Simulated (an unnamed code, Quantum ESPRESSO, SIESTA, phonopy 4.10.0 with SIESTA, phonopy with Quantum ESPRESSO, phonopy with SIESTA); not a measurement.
# LiBe (Pm-3m): bases and programs for finite displacements, part 2 of 2

Wanted: supercells of LiBe (Pm-3m) of one size, with several sources of forces.

Quantum ESPRESSO 7.5; DFT LDA, plane waves, GBRV ultrasoft pseudopotentials (first level; the others are named where they enter).

So far, highest frequency (cm⁻¹): step 5 (force constants by phonopy, Quantum ESPRESSO LDA (own cell)) 578; step 7 (force constants by phonopy, SIESTA LDA DZ) 874.

## Step 9: Displaced cells, SIESTA LDA TZP

Strictly confined atomic orbitals (TZP) keep the basis small; forces then carry an error of the basis and a ripple from the real-space grid.

This step: DFT LDA, numerical atomic orbitals (TZP), PseudoDojo norm-conserving pseudopotentials converted to PSML (SIESTA 5.4.2).

Input file forces.py:

```python
import os
import numpy as np
from ase.io import read, write
from ase.units import Rydberg
from ase.calculators.siesta import Siesta
from ase.calculators.siesta.parameters import Species
from glob import glob

def calculator(label):
    return Siesta(label='siesta', directory=label, command='mpirun -n 4 siesta < PREFIX.fdf > PREFIX.out', xc='PW92', basis_set='TZP',
                  energy_shift=0.002 * Rydberg, mesh_cutoff=800 * Rydberg, spin='non-polarized', pseudo_path=os.path.abspath('pseudo'), symlink_pseudos=True,
                  species=[Species(symbol=e, basis_set='TZP', pseudopotential=e + '.psml') for e in ['Li', 'Be']],
                  fdf_arguments={'kgrid.MonkhorstPack': ['7 0 0 0.0', '0 7 0 0.0', '0 0 7 0.0'], 'SCF.DM.Tolerance': 1e-6, 'MaxSCFIterations': 200, 'SCF.MustConverge': True,
                                 'ElectronicTemperature': '0.1 eV', 'SCF.Mixer.Weight': 0.2, 'SCF.Mixer.History': 8, 'Diag.ParallelOverK': True, 'PAO.Polarization.NonPerturbative': True,
                                 'Grid.CellSampling': ['0.5 0.5 0.0', '0.5 0.0 0.5', '0.0 0.5 0.5']})

forces = []
for name in sorted(glob('POSCAR-*')):
    atoms = read(name, format='vasp')
    atoms.calc = calculator(name.replace('POSCAR', 'disp'))
    forces.append(atoms.get_forces())
    print(name, 'energy', round(atoms.get_potential_energy(), 6), 'eV  largest force', round(float(abs(forces[-1]).max()), 5), 'eV/A', flush=True)
np.save('forces.npy', np.array(forces))
```

Input file POSCAR:

```
Li Be
 1.0000000000000000
     2.7606107000000000    0.0000000000000000    0.0000000000000000
     0.0000000000000000    2.7606107000000000    0.0000000000000000
     0.0000000000000000    0.0000000000000000    2.7606107000000000
 Li  Be 
   1   1
Direct
  0.0000000000000000  0.0000000000000000  0.0000000000000000
  0.5000000000000000  0.5000000000000000  0.5000000000000000
```

Input file displace.py:

```python
import phonopy
from phonopy.interface.calculator import read_crystal_structure, write_supercells_with_displacements

cell, info = read_crystal_structure('POSCAR', interface_mode='vasp')
ph = phonopy.Phonopy(cell, supercell_matrix=[2, 2, 2], primitive_matrix='P')
ph.generate_displacements(distance=0.01)
write_supercells_with_displacements('vasp', ph.supercell, ph.supercells_with_displacements)
ph.save('phonopy_disp.yaml')
print(len(ph.supercells_with_displacements), 'displaced supercells of', len(ph.supercell), 'atoms')
```

Started as:

```sh
> python displace.py
> python forces.py
```

Worked out from the results:

```yaml
net_force_left_over_by_displaced_cell: 6.00e-5, 1.30e-4 eV/Å
```

The largest force components lie between 0.038 and 0.058 eV/Å.

## Step 10: From forces to phonons, SIESTA LDA TZP

Input file phonons.py:

```python
import numpy as np
import phonopy

ph = phonopy.load('phonopy_disp.yaml', produce_fc=False, is_nac=False)
f = np.load('forces.npy')
ph.forces = f - f.mean(axis=1, keepdims=True)
ph.produce_force_constants()
ph.symmetrize_force_constants()
ph.run_mesh([2, 2, 2], is_gamma_center=True)
for q, w, x in zip(ph.mesh.qpoints, ph.mesh.weights, ph.mesh.frequencies):
    print('q', np.round(q, 4), 'weight', w, 'THz', np.round(x, 3))
ph.run_mesh([15, 15, 15], is_gamma_center=True)
ph.run_thermal_properties(temperatures=[100, 300], cutoff_frequency=0.05)
for t, F, S, C in zip(*ph.thermal_properties.thermal_properties):
    print(f'T {t:.0f} K  F {F:.3f} kJ/mol  S {S:.3f} J/K/mol  Cv {C:.3f} J/K/mol')
```

Started as:

```sh
> python phonons.py
```

Worked out from the results:

```
share of modes beyond 3i cm⁻¹ on the dense interpolated mesh       : 0.0989
lowest frequency on the path                                       : -120.5 cm⁻¹
highest optical zone-centre mode (no LO-TO term)                   : 599.7 cm⁻¹
lowest optical zone-centre mode                                    : 599.7 cm⁻¹
lowest mode on the q mesh (acoustic ones at the zone centre apart) : -108.4 cm⁻¹
```

No LO-TO term; unit eigenvectors of the mass-weighted matrix. Modes at Γ, with each element's share of the kinetic energy:

```
mode  frequency (cm⁻¹)  symmetry  Li %  Be %
   1               0.0       T1u    44    56
   2               0.0       T1u    44    56
   3               0.0       T1u    44    56
   4             599.7       T1u    56    44
   5             599.7       T1u    56    44
   6             599.7       T1u    56    44
```

Frequencies (cm⁻¹) at each irreducible wavevector; negative means imaginary. Frequencies by wavevector:

```
 q (fractions)  star  mode 1  mode 2  mode 3  mode 4  mode 5  mode 6
         0 0 0     1       0       0       0   599.7   599.7   599.7
      -0.5 0 0     3  -25.97   411.3   411.3   458.8   458.8   471.3
   -0.5 -0.5 0     3  -108.4  -108.4   421.3   433.6   579.2   579.2
-0.5 -0.5 -0.5     1   319.3   319.3   319.3   531.3   531.3   531.3
```

The thermal lines of the log leave the imaginary modes out and are not taken as results.

The highest mode goes from 578 cm⁻¹ in the first level to 600 cm⁻¹ in the same cell.

## Step 11: Side by side: Quantum ESPRESSO LDA GBRV ultrasoft 45 (own cell) and SIESTA LDA TZP

Modes are paired by rank here, not by symmetry.

Worked out from the results:

```
root-mean-square difference             : 38.67 cm⁻¹
largest difference                      : 152.6 cm⁻¹
root-mean-square difference on the path : 31.9 cm⁻¹
largest difference on the path          : 164.4 cm⁻¹
```

The 12 of 21 modes that differ most. Frequencies side by side:

```
q (reciprocal lattice)  mode  Quantum ESPRESSO LDA GBRV ultrasoft 45 (own cell) (cm⁻¹)  SIESTA LDA TZP (cm⁻¹)
                 0 0 0     4                                                     577.7                  599.7
                 0 0 0     5                                                     577.7                  599.7
                 0 0 0     6                                                     577.7                  599.7
              -0.5 0 0     1                                                     126.7                 -25.97
              -0.5 0 0     4                                                     442.6                  458.8
              -0.5 0 0     5                                                     442.6                  458.8
              -0.5 0 0     6                                                     455.8                  471.3
           -0.5 -0.5 0     5                                                     553.4                  579.2
           -0.5 -0.5 0     6                                                     553.4                  579.2
        -0.5 -0.5 -0.5     1                                                     284.7                  319.3
        -0.5 -0.5 -0.5     2                                                     284.7                  319.3
        -0.5 -0.5 -0.5     3                                                     284.7                  319.3
```

Lines: Quantum ESPRESSO LDA GBRV ultrasoft 45 (own cell). Phonon branches along the path, in cm⁻¹:

```
  point  branch 1  branch 2  branch 3  branch 4  branch 5  branch 6
      Γ         0         0         0       578       578       578
halfway        92       235       235       520       540       540
      X       127       406       406       443       443       456
halfway       -46       242       425       427       506       524
      M      -105      -105       411       443       553       553
halfway       -83       306       307       458       511       557
      Γ         0         0         0       578       578       578
halfway       212       212       316       472       527       527
      R       285       285       285       516       516       516
halfway       108       269       354       466       509       538
      X       127       406       406       443       443       456
      R       285       285       285       516       516       516
halfway       176       176       373       466       539       539
      M      -105      -105       411       443       553       553
```

The same for SIESTA LDA TZP:

```
point  branch 1  branch 2  branch 3  branch 4  branch 5  branch 6
    Γ         0         0         0       600       600       600
    X       -26       411       411       459       459       471
    M      -108      -108       421       434       579       579
    Γ         0         0         0       600       600       600
    R       319       319       319       531       531       531
    X       -26       411       411       459       459       471
    R       319       319       319       531       531       531
    M      -108      -108       421       434       579       579
```

Differences on the mesh leave out the acoustic modes at Γ and count each listed wavevector once.

The largest difference on the solved modes is 152.6 cm⁻¹, 26 % of the first level's highest frequency, between 127 and 26i cm⁻¹ as paired by rank.

## Step 12: The ladder

Results are set side by side.

No LO-TO term in any row. Ladder, by row:

```
                                            level  volume (Å³/atom)  highest (cm⁻¹)  mean of the real modes (cm⁻¹)  deepest imaginary point, path included (cm⁻¹; 0: none)  zero-point energy (eV/cell)  supercell
Quantum ESPRESSO LDA GBRV ultrasoft 45 (own cell)             10.52           577.7                          381.7                                                  -104.8                            –      2x2x2
                                    SIESTA LDA DZ             10.52           873.6                          534.3                                                       0                       0.1987      2x2x2
                                   SIESTA LDA TZP             10.52           599.7                          411.5                                                  -120.5                            –      2x2x2
```

The highest mode spans 577.7 to 873.6 cm⁻¹ over the rows.

## Step 13: Results

```yaml
space_group_after_relaxation: Pm-3m
highest_optical_zone_centre_mode_no_lo_to_term_first_level: 577.7 cm⁻¹
lowest_mode_on_the_q_mesh_acoustic_ones_at_the_zone_centre_apart_first_level: -104.8 cm⁻¹
highest_frequency_quantum_espresso_lda_gbrv_ultrasoft_45_own_cell: 577.7 cm⁻¹
highest_frequency_siesta_lda_dz: 873.6 cm⁻¹
highest_frequency_siesta_lda_tzp: 599.7 cm⁻¹
```

What this shows: In the first level's cell, SIESTA LDA TZP misses Quantum ESPRESSO LDA GBRV ultrasoft 45 by 6.7 %, and SIESTA LDA DZ, the farthest of those kept, misses it by 36 % of its highest frequency (root mean square). With Quantum ESPRESSO LDA, LiBe is unstable, with a mode at 105i cm⁻¹, and its spectrum reaches 578 cm⁻¹. SIESTA LDA DZ and SIESTA LDA TZP stand 36 % apart by the same measure. Imaginary modes count as negative numbers here; near zero a small change of the force constants moves a frequency far, so these shares overstate differences in soft modes and another measure could rank the levels otherwise. The levels ran on unlike k meshes (6×6×6 and 7×7×7), which enters the differences in a metal. Where modes are paired by rank, a crossing of modes can hide larger changes than these shares show. Run on this crystal but set aside and not shown: SIESTA LDA DZ (a grid too coarse for forces; it missed the first level by 139 % in the root mean square). These are harmonic frequencies at zero temperature: anharmonic shifts and linewidths and thermal expansion are left out. In a metal the frequencies hang on the k mesh and the smearing, most of all near Kohn anomalies. The runs are without spin polarisation, although the cell has an odd electron count or an open d or f shell, so a magnetic state was not tested. The unnamed code's run uses PAW files made for PBE under another functional. The q mesh stands for a supercell only 5.5 Å across, so branches between the solved wavevectors are rough. The structure comes from a database and need not be the phase that is stable at ambient conditions. The electrons are smeared by 0.1 eV in the forces, which acts like an electron temperature; in a metal or semimetal, modes can move by several per cent with it and with the k mesh.

[Host names and launcher messages were left out of these logs when they were recorded.]

[Logs are printed without paths, hosts, clocks, repeated set-up lines and the standing remarks that a program may print on its own settings, such as how far it seeks lower states.]

[Hosts, paths, dates, database ids (printed as entryN), source tags and the programs' standing remarks are cut or masked in the printed files.]
